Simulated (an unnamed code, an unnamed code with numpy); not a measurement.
# CeO2: deformation potentials from strained cells, part 2 of 2

What does a small strain do to the gap and valleys of CeO2? The cell was relaxed beforehand at this level; its volume lies 3.2 % under that of the starting entry.

unnamed code; DFT PBEsol, scalar-relativistic, plane waves, PAW; PAW set soft_1.

So far. Step 5 (Strained cell: uniform, -0.5 %): The pressure is 2.41 GPa.

## Step 9: Strained cell: along z, -0.5 %

The same strain reversed: the difference of the two runs gives the linear term.

The cell differs from the one that the last finished run ended in (c 3.622 → 3.586 Å).

input.yaml

```yaml
crystal:
  lattice:
    - [5.0757457806, 0.0, 0.0]
    - [0.0, 5.0757457806, 0.0]
    - [0.0, 0.0, 3.5860172498]
  atoms:
    - { symbol: Ce, position: [0.5, 0.5, 0.5] }
    - { symbol: Ce, position: [0.0, 0.0, 0.0] }
    - { symbol: O, position: [0.8130031678, 0.1869968322, 0.5] }
    - { symbol: O, position: [0.1869968322, 0.8130031678, 0.5] }
    - { symbol: O, position: [0.3130031678, 0.3130031678, 0.0] }
    - { symbol: O, position: [0.6869968322, 0.6869968322, 0.0] }
kpoints:
  mp_grid: { grid: [4, 4, 6] }
hamiltonian:
  xc: pbesol
  pseudopotentials: { kind: paw, paw: { folder: soft_1 }, xc_functional: pbe }
scf:
  occupations: { method: gaussian, width: 0.01 }
  n_extra_bands: 9
output:
  forces: true
  stress: true
  eigenvalues: true
  eigenstates:
    kpoints: [[0.5, 0.5, 0.0], [0.0, 0.5, 0.5], [0.5, 0.0, 0.5], [0.0, 0.0, 0.0]]
  write_potential: true
  volumetric_format: npy
basis:
  ecutwfc: 600.0
relax:
  adjacent_minimum: "off"
  f_tol: 0.002
  max_steps: 30
```

Started as:

```
> dft run input.yaml --threads 4 --pin off --max-ram 16384MiB --backend cpu --events-out ev --progress --plain --runs-dir out
```

Numbers of over 12 decimals in the logs are rounded to 6 here.

The program printed:

```text
[...]
Crystal: 6 atoms, lattice volume = 92.387 Å³
Basis set: ecut = 600 eV, 3067 PW (Γ), exchange–correlation on 90×90×60 points (8 copies of the dense FFT grid, shifted against one another)
Bands: 33, of which v1, the nominal top of the filled ones, is band 24 counted from 1 (23 counted from 0)
Symmetry: 16 space group operations
[...]
--- Relaxed structure (2 steps of the walk, 2 accepted, 0 SCFs on fresh bases) ---
  F+E_penalty+E_count = -15223.19138869 eV   max|allowed force component| = 1.285e-3 eV/Å
  atoms:
    - { symbol: Ce, position: [0.5, 0.5, 0.500000] }
    - { symbol: Ce, position: [0, 0, 0.0] }
    - { symbol: O, position: [0.812940, 0.187060, 0.500000] }
    - { symbol: O, position: [0.187060, 0.812940, 0.500000] }
    - { symbol: O, position: [0.312940, 0.312940, 0.0] }
    - { symbol: O, position: [0.687060, 0.687060, 0.0] }
[key lines of the parts left out:]
SCF converged after 5 iterations
Free energy (F): -15223.191389 eV
Fermi energy:    9.165861 eV
P = ⅓ Tr σ = 1.0332 GPa (10.332 kbar)
```

It took 5 s on 4 threads of Arm Neoverse V2, shared host; peak memory 0.51 GiB; 18 s of CPU time.

From the run's Fermi level; bands 1 to 24 are filled. Levels at the listed points:

| k1 | k2 | k3 | band 22 (eV) | band 23 (eV) | band 24 (eV) | band 25 (eV) | band 26 (eV) | band 27 (eV) |
| --- | --- | --- | --- | --- | --- | --- | --- | --- |
| 0.5 | 0.5 | 0 | -1.649 | -1.62 | -1.62 | 1.063 | 1.063 | 1.271 |
| 0 | 0.5 | 0.5 | -1.743 | -1.388 | -1.388 | 1.179 | 1.179 | 1.194 |
| 0.5 | 0 | 0.5 | -1.743 | -1.388 | -1.388 | 1.179 | 1.179 | 1.194 |
| 0 | 0 | 0 | -1.5 | -1.339 | -1.063 | 1.167 | 1.167 | 1.202 |

## Step 10: Deformation potentials

Levels of different cells share no zero. Differences between bands need none; single edges are taken against the potential at the nuclei and a deep semicore band.

This step: DFT PBEsol, scalar-relativistic, plane waves, PAW; PAW set soft_1 (unnamed code with numpy post-processing).

Numbers from this step:

```yaml
modulus_for_uniform_scaling_voigt: 155.3 GPa
conduction_volume_potential: -0.791 eV, from the deepest semicore band
valence_volume_potential: 4.359 eV, from the deepest semicore band
longitudinal_constants: 132.4, 132.4, 349.7 GPa, along x, y and z of the run's Cartesian frame, ions relaxed
effective_acoustic_potentials: 0.76, 4.69 eV, electrons and holes, as the scattering model takes them: the volume part, with a shear part where a uniaxial potential or b and d were obtained; below cubic symmetry the r.m.s. over the strain directions that were run, each counted once
bulk_modulus: 131.6 GPa
volume_deformation_potential_of_the_gap: -5.15 eV, dE_gap/dlnV
pressure_coefficient_of_the_gap: 35.7 meV/GPa
```

Central differences at +-0.005; hydro per unit volume strain; mean over a degenerate set; potential at the nuclei: smooth potential under a Gaussian of 0.2 Å, mean over atoms; neither reference gives absolute potentials. Deformation, by row:

| strain | band | point | kx (Å⁻¹) | ky (Å⁻¹) | kz (Å⁻¹) | dE/d(strain), from the electrostatic potential at the nuclei (eV) | the same from the deepest semicore band (eV) | lowest branch less the mean (eV) | highest branch less the mean (eV) |
| --- | --- | --- | --- | --- | --- | --- | --- | --- | --- |
| hydro | conduction | M | -0.619 | -0.619 | 0 | -2.642 | -0.791 | 0 | 0 |
| hydro | conduction | R | 0 | -0.619 | -0.872 | -2.926 | -1.075 | 0 | 0 |
| hydro | valence | Γ | 0 | 0 | 0 | 2.508 | 4.359 | - | - |
| xx | conduction | M | -0.619 | -0.619 | 0 | -2.333 | -0.839 | 0 | 0 |
| xx | conduction | R | 0 | -0.619 | -0.872 | -2.433 | -0.939 | 0 | 0 |
| xx | conduction | R | -0.619 | 0 | -0.872 | -2.306 | -0.813 | 0 | 0 |
| xx | valence | Γ | 0 | 0 | 0 | 2.349 | 3.843 | - | - |
| zz | conduction | M | -0.619 | -0.619 | 0 | -3.233 | -0.682 | 0 | 0 |
| zz | conduction | R | 0 | -0.619 | -0.872 | -4.008 | -1.458 | 0 | 0 |
| zz | valence | Γ | 0 | 0 | 0 | 2.851 | 5.401 | - | - |

One per cent more volume, by uniform scaling, moves the gap of 2.09 eV by -52 meV.

## Step 11: Results

| Property | Result |
| --- | --- |
| modulus for uniform scaling (Voigt) | 155.3 GPa |
| conduction volume potential | -0.791 eV, from the deepest semicore band |
| valence volume potential | 4.359 eV, from the deepest semicore band |
| longitudinal constants | 132.4, 132.4, 349.7 GPa, along x, y and z of the run's Cartesian frame, ions relaxed |
| effective acoustic potentials | 0.76, 4.69 eV, electrons and holes, as the scattering model takes them: the volume part, with a shear part where a uniaxial potential or b and d were obtained; below cubic symmetry the r.m.s. over the strain directions that were run, each counted once |
| bulk modulus | 131.6 GPa |
| volume deformation potential of the gap | -5.15 eV, dE_gap/dlnV |
| pressure coefficient of the gap | 35.7 meV/GPa |

**Reading.** The gap changes by -5.15 eV per unit of uniform volume strain, and by 36 meV per GPa of hydrostatic pressure. Uniform shrinking of the cell opens the gap. Pressure strains the axes unevenly, so the pressure coefficient follows from the strain along each axis and is not the volume potential over the bulk modulus. Differences between bands need no reference. Shifts of a single edge depend on the reference, and neither one used here is absolute. Spin–orbit coupling is left out, which can shift and split bands of the heavier elements. The run has no spin, although the cell holds d or f elements that can carry moments. The PAW files were made for PBE, whichever functional acts on the valence electrons. Below cubic symmetry pressure strains the axes unequally, so the pressure coefficient is built from the potentials along the axes and differs from −a/B.

[Launcher and loader lines and one remark on files are left out of these logs.]

[Logs are printed without paths, hosts, clocks, repeated set-up lines and the standing remarks that a program may print on its own settings, such as how far it seeks lower states.]

[Hosts, paths, dates, database ids (printed as entryN), source tags and the programs' standing remarks are cut or masked in the printed files.]
